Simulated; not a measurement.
**Optical spectrum of ZnCu, level by level**

How far do the settings move the optical read-outs of ZnCu?

Calculated with an electronic-structure code; DFT, PBE, plane-wave PAW, default files, scalar-relativistic, independent-particle optical response without local fields.

## (1) The structure

The structure is cubic, space group Pm-3m (No. 221). Conventional cell: a = 2.945 Å, b = 2.945 Å, c = 2.945 Å, α = 90.00°, β = 90.00°, γ = 90.00°. Zn has 8 Cu at 2.55 Å nearest. Nearest to Cu lie 8 Zn at 2.55 Å. Farther neighbours are not listed.

## (2) Spectrum

The spectrum is a sum over vertical transitions between filled and empty bands at the fixed density, so many empty bands are needed.

The input, input.yaml:

```yaml
crystal:
  lattice:
    - [2.945, 0.0, 0.0]
    - [0.0, 2.945, 0.0]
    - [0.0, 0.0, 2.945]
  atoms:
    - { symbol: Zn, position: [0.5, 0.5, 0.5] }
    - { symbol: Cu, position: [0.0, 0.0, 0.0] }
kpoints:
  mp_grid: { grid: [10, 10, 10] }
scf:
  occupations: { method: fermi_dirac, width: 0.05 }
hamiltonian:
  xc: pbe
  pseudopotentials: { kind: paw }
output:
  optics:
    e_range: [0, 20]
    de: 0.05
    sigma: 0.15
    drude_damping: 0.05
    nscf_kmesh: { grid: [12, 12, 12] }
    bands: { spectra_wanted_up_to: 20 }
```

The run is started by

```
dft run input.yaml --threads 4 --pin off --max-ram 8192MiB --backend cpu --events-out ev --progress --plain --runs-dir out
```

Numbers of over 12 decimals in the logs are rounded to 6 here.

The log of the run:

```text
[...]
Crystal: 2 atoms, lattice volume = 25.542 Å³
Basis set: ecut = 420 eV, 485 PW (Γ)
Bands: 20, of which v1, the nominal top of the filled ones, is band 16 counted from 1 (15 counted from 0)
[...]
Space group: Pm-3m (ITA 221), of the structure as read, at distance tolerance 2.9e-5 Å
k-points: 56 of 1000
[...]
preconditioner: auto → none  [insulator: Δε(μ)=0.153 eV  Ē_g=12.781 eV  σ=0.050 eV  W_gap=0.54  n_scr=6 (ndim 8)  ℏωp=35.2 eV  f_vac=0.000  D(μ)=0.61/eV (n_scr^D=0)  ε∞_Penn≈8.6]
[...]
SCF 1 converged in 8 iterations: F = -9944.378536 eV  dr2 = 9.47e-12
[...]
SCF converged after 8 iterations
Free energy (F): -9944.378536 eV
[...]
Fermi energy:    14.619663 eV
[...]
(head of the table of spectra)
# intraband_term = drude
# n_periodic_directions = 3
# eps1_interband_at_0(xx yy zz xy xz yz) = 24.350238 24.350238 24.350238 0.000000 -0.000000 -0.000000
# eps1_interband_at_0_completed(xx yy zz) = 24.496253 24.496253 24.496253
# k_sum = mesh_cells
# eps2_relative_error = 0.0011
# drude_weight_relative_error = 0.0014
# eps1_interband_at_0_relative_error = 0.0389
# f_sum_interband_n_eff(xx yy zz) = 8.109105 8.109105 8.109105
# f_sum_interband_n_eff_momentum_only(xx yy zz) = 5.425963 5.425963 5.425963
# fermi_ev = 14.518865
# fermi_mp_grid = 12 12 12
# fermi_mp_shift = 0 0 0
# occupation_method = fermi_dirac
# smearing_width_ev = 5e-2
# drude_damping_ev = 5e-2
# drude_plasma_energy_squared_ev2(xx yy zz xy xz yz) = 92.890611 92.890611 92.890611 -0.000000 0.000000 0.000000
# drude_plasma_energy_ev(xx yy zz) = 9.637978 9.637978 9.637978
# f_sum_intraband_n_eff(xx yy zz) = 1.720732 1.720732 1.720732
# f_sum_n_eff(xx yy zz) = 9.829836 9.829836 9.829836 of n_electrons = 31.000000
```

The job ended after 19 s (4 threads of AMD EPYC 7R13 (Zen 3), shared host; peak memory 1.1 GiB; 71 s of CPU time).

Read-outs, printed or worked out from the files:

```
main peak of the optical conductivity above 1 eV, first axis : 3.086 eV
Drude plasma energy, first axis                              : 9.638 eV
bands summed                                                 : 33
spectra valid up to                                          : 33.68 eV
program's estimate of the k-sum error in Im epsilon          : 0.11 %
electrons in the f-sum                                       : 9.830
```

The Im ε, any direction by photon energy; read off at these points:

| photon energy (eV) | Im ε, any direction |
| --- | --- |
| 0.50 | 36.9 |
| 1.00 | 4.65 |
| 1.50 | 1.39 |
| 2.00 | 0.820 |
| 2.50 | 11.8 |
| 2.85 | 14.4 |
| 3.00 | 14.2 |
| 3.50 | 11.4 |
| 4.00 | 8.65 |
| 4.50 | 5.55 |
| 5.00 | 4.55 |
| 5.50 | 4.25 |
| 6.00 | 4.03 |
| 6.50 | 3.72 |
| 7.00 | 3.15 |
| 7.50 | 2.78 |
| 8.00 | 2.65 |
| 8.50 | 2.35 |
| 9.00 | 2.04 |
| 9.50 | 1.80 |
| 10.00 | 1.73 |
| 10.50 | 1.61 |
| 11.00 | 1.43 |
| 11.50 | 1.31 |
| 12.00 | 1.22 |
| 12.50 | 1.12 |
| 13.00 | 1.06 |
| 13.50 | 1.02 |
| 14.00 | 0.960 |
| 14.50 | 0.913 |
| 15.00 | 0.900 |
| 15.50 | 0.906 |
| 16.00 | 0.905 |
| 16.50 | 0.900 |
| 17.00 | 0.888 |
| 17.50 | 0.896 |
| 18.00 | 0.864 |
| 18.50 | 0.865 |
| 19.00 | 0.798 |
| 19.50 | 0.721 |
| 20.00 | 0.711 |

The Im ε, any direction has a distinct peak at 2.85 eV. 

## (3) Functional LDA

Another local or semilocal functional on the same cell shows how much of the result is the choice of functional.

This step: DFT, LDA, plane-wave PAW, default files, scalar-relativistic, independent-particle optical response without local fields.

Edit input.yaml of step 2 so:

```diff
@@ -13,3 +13,3 @@
 hamiltonian:
-  xc: pbe
+  xc: lda
   pseudopotentials: { kind: paw }
```

The log of the run:

```text
[...]
Crystal: 2 atoms, lattice volume = 25.542 Å³
Basis set: ecut = 420 eV, 485 PW (Γ)
Bands: 20, of which v1, the nominal top of the filled ones, is band 16 counted from 1 (15 counted from 0)
[...]
k-points: 56 of 1000
[...]
SCF 1 converged in 8 iterations: F = -9802.123980 eV  dr2 = 1.66e-13
[...]
SCF converged after 8 iterations
Free energy (F): -9802.123980 eV
[...]
Fermi energy:    14.180215 eV
[...]
(head of the table of spectra)
# intraband_term = drude
# n_periodic_directions = 3
[...]
# eps1_interband_at_0_completed(xx yy zz) = 18.355187 18.355187 18.355187
# k_sum = mesh_cells
# eps2_relative_error = 0.0011
# drude_weight_relative_error = 0.0013
# eps1_interband_at_0_relative_error = 0.0821
# f_sum_interband_n_eff(xx yy zz) = 8.107083 8.107083 8.107083
# f_sum_interband_n_eff_momentum_only(xx yy zz) = 5.431980 5.431980 5.431980
# fermi_ev = 14.086472
# fermi_mp_grid = 12 12 12
# fermi_mp_shift = 0 0 0
# occupation_method = fermi_dirac
# smearing_width_ev = 5e-2
# drude_damping_ev = 5e-2
[...]
# drude_plasma_energy_ev(xx yy zz) = 9.688038 9.688038 9.688038
# f_sum_intraband_n_eff(xx yy zz) = 1.738653 1.738653 1.738653
# f_sum_n_eff(xx yy zz) = 9.845737 9.845737 9.845737 of n_electrons = 31.000000
```

Wall time 19 s (4 threads); peak memory 1 GiB; 71 s of CPU time.

Read-outs, printed or worked out from the files:

| Property | Result |
| --- | --- |
| main peak of the optical conductivity above 1 eV, first axis | 3.060 eV |
| Drude plasma energy, first axis | 9.688 eV |
| spectra valid up to | 33.66 eV |
| electrons in the f-sum | 9.846 |

The runs together. The Im ε by photon energy; read off at these points:

| photon energy (eV) | base run | functional LDA |
| --- | --- | --- |
| 1.0 | 4.65 | 4.70 |
| 2.0 | 0.820 | 1.19 |
| 2.8 | 14.3 | 14.4 |
| 3.0 | 14.2 | 14.0 |
| 4.0 | 8.65 | 8.33 |
| 5.0 | 4.55 | 4.53 |
| 6.0 | 4.03 | 3.97 |
| 7.0 | 3.15 | 3.11 |
| 8.0 | 2.65 | 2.64 |
| 9.0 | 2.04 | 2.01 |
| 10.0 | 1.73 | 1.70 |
| 11.0 | 1.43 | 1.42 |
| 12.0 | 1.22 | 1.21 |
| 13.0 | 1.06 | 1.05 |
| 14.0 | 0.960 | 0.952 |
| 15.0 | 0.900 | 0.884 |
| 16.0 | 0.905 | 0.894 |
| 17.0 | 0.888 | 0.885 |
| 18.0 | 0.864 | 0.872 |
| 19.0 | 0.798 | 0.797 |
| 20.0 | 0.711 | 0.708 |

The conductivity's main peak above 1 eV goes from 3.09 to 3.06 eV and the Drude plasma energy along the first axis goes from 9.64 to 9.69 eV, at about the same cost.

## (4) Functional r2SCAN

The geometry of step 2 again, with the functional and the cutoff changed.

One rung up from the GGA: a meta-GGA.

This step: DFT, r2SCAN, plane-wave PAW, default files, scalar-relativistic, independent-particle optical response without local fields.

Edit input.yaml of step 3 so:

```diff
@@ -13,3 +13,3 @@
 hamiltonian:
-  xc: lda
+  xc: r2scan
   pseudopotentials: { kind: paw }
```

Total energies of two functionals don't compare. The cutoff isn't typed and follows the default for these files.

The log of the run:

```text
[...]
Crystal: 2 atoms, lattice volume = 25.542 Å³
Basis set: ecut = 500 eV, 619 PW (Γ), exchange–correlation on 96×96×96 points (64 copies of the dense FFT grid, shifted against one another)
Bands: 20, of which v1, the nominal top of the filled ones, is band 16 counted from 1 (15 counted from 0)
[...]
k-points: 56 of 1000
[...]
SCF 1 converged in 10 iterations: F = -9957.114806 eV  dr2 = 7.22e-14
[...]
SCF converged after 10 iterations
Free energy (F): -9957.114806 eV
[...]
Fermi energy:    14.444185 eV
[...]
(head of the table of spectra)
# intraband_term = drude
# n_periodic_directions = 3
[...]
# eps1_interband_at_0_completed(xx yy zz) = 27.846715 27.846715 27.846715
# k_sum = mesh_cells
# eps2_relative_error = 0.0016
# drude_weight_relative_error = 0.0021
# eps1_interband_at_0_relative_error = 0.0304
# f_sum_interband_n_eff(xx yy zz) = 8.403078 8.403078 8.403078
# f_sum_interband_n_eff_momentum_only(xx yy zz) = 5.167298 5.167298 5.167298
# fermi_ev = 14.326305
# fermi_mp_grid = 12 12 12
# fermi_mp_shift = 0 0 0
# occupation_method = fermi_dirac
# smearing_width_ev = 5e-2
# drude_damping_ev = 5e-2
[...]
# drude_plasma_energy_ev(xx yy zz) = 9.791376 9.791376 9.791376
# f_sum_intraband_n_eff(xx yy zz) = 1.775942 1.775942 1.775942
# f_sum_n_eff(xx yy zz) = 10.179019 10.179019 10.179019 of n_electrons = 31.000000
```

The job ended after 21 s (4 threads; peak memory 1.1 GiB; 82 s of CPU time).

This step gave:

```
main peak of the optical conductivity above 1 eV, first axis : 3.280 eV
Drude plasma energy, first axis                              : 9.791 eV
spectra valid up to                                          : 35.20 eV
program's estimate of the k-sum error in Im epsilon          : 0.16 %
electrons in the f-sum                                       : 10.18
```

The runs together. Im ε against photon energy; read off at these points:

| photon energy (eV) | base run | functional r2SCAN |
| --- | --- | --- |
| 0.50 | 36.9 | 38.1 |
| 1.00 | 4.65 | 4.80 |
| 1.50 | 1.39 | 1.43 |
| 2.00 | 0.820 | 0.617 |
| 2.50 | 11.8 | 5.55 |
| 2.85 | 14.4 | 13.0 |
| 3.00 | 14.2 | 13.7 |
| 3.50 | 11.4 | 12.2 |
| 4.00 | 8.65 | 10.2 |
| 4.50 | 5.55 | 6.41 |
| 5.00 | 4.55 | 4.77 |
| 5.50 | 4.25 | 4.06 |
| 6.00 | 4.03 | 3.96 |
| 6.50 | 3.72 | 3.72 |
| 7.00 | 3.15 | 3.40 |
| 7.50 | 2.78 | 2.84 |
| 8.00 | 2.65 | 2.52 |
| 8.50 | 2.35 | 2.40 |
| 9.00 | 2.04 | 2.23 |
| 9.50 | 1.80 | 1.93 |
| 10.00 | 1.73 | 1.71 |
| 10.50 | 1.61 | 1.65 |
| 11.00 | 1.43 | 1.54 |
| 11.50 | 1.31 | 1.37 |
| 12.00 | 1.22 | 1.24 |
| 12.50 | 1.12 | 1.18 |
| 13.00 | 1.06 | 1.09 |
| 13.50 | 1.02 | 1.02 |
| 14.00 | 0.960 | 0.984 |
| 14.50 | 0.913 | 0.928 |
| 15.00 | 0.900 | 0.892 |
| 15.50 | 0.906 | 0.870 |
| 16.00 | 0.905 | 0.876 |
| 16.50 | 0.900 | 0.863 |
| 17.00 | 0.888 | 0.852 |
| 17.50 | 0.896 | 0.846 |
| 18.00 | 0.864 | 0.832 |
| 18.50 | 0.865 | 0.828 |
| 19.00 | 0.798 | 0.806 |
| 19.50 | 0.721 | 0.818 |
| 20.00 | 0.711 | 0.739 |

The conductivity's main peak above 1 eV goes from 3.09 to 3.28 eV and the Drude plasma energy along the first axis goes from 9.64 to 9.79 eV, at about the same cost.

## (5) The ladder

Times are for 4 threads of AMD EPYC 7R13 (Zen 3), shared host. Results by setting:

| no. | run | main peak of the optical conductivity above 1 eV, first axis (eV) | Drude plasma energy, first axis (eV) | time | memory (GiB) |
| --- | --- | --- | --- | --- | --- |
| 1 | spectrum | 3.086 | 9.638 | 19 s | 1.1 |
| 2 | functional LDA | 3.060 | 9.688 | 19 s | 1.0 |
| 3 | functional r2SCAN | 3.280 | 9.791 | 21 s | 1.1 |

## (6) Summary of results

```yaml
main_peak_of_the_optical_conductivity_above_1_ev_first_axis: 3.09 eV
drude_plasma_energy_first_axis: 9.64 eV
```

**Reading.** The Drude plasma energy along the first axis moves most in “functional r2SCAN” (+2 %). It changes by under 1 % in “functional LDA”. Along x the bare Drude plasma energy is 9.6 eV; Re ε first rises through zero at 2.26 eV, far lower, because interband transitions screen the carriers. Im ε is 5.0 there, so the loss peak at that energy is weak. In the base run ε includes the program's bounded estimate of what the bands above those summed add. The carriers' damping of 0.05 eV is typed, not computed; at 0.8 eV the carriers give 100 % of Im ε along the first axis; the rest comes from the sum over bands, which at low energy also holds close bands and the noise of the mesh. The Fermi-Dirac width of 0.05 eV acts as an electron temperature of 580 K in the carriers' term.

[Logs are printed without paths, hosts, clocks, repeated set-up lines and the standing remarks that a program may print on its own settings, such as how far it seeks lower states.]

[Hosts, paths, dates, database ids (printed as entryN), source tags and the programs' standing remarks are cut or masked in the printed files.]
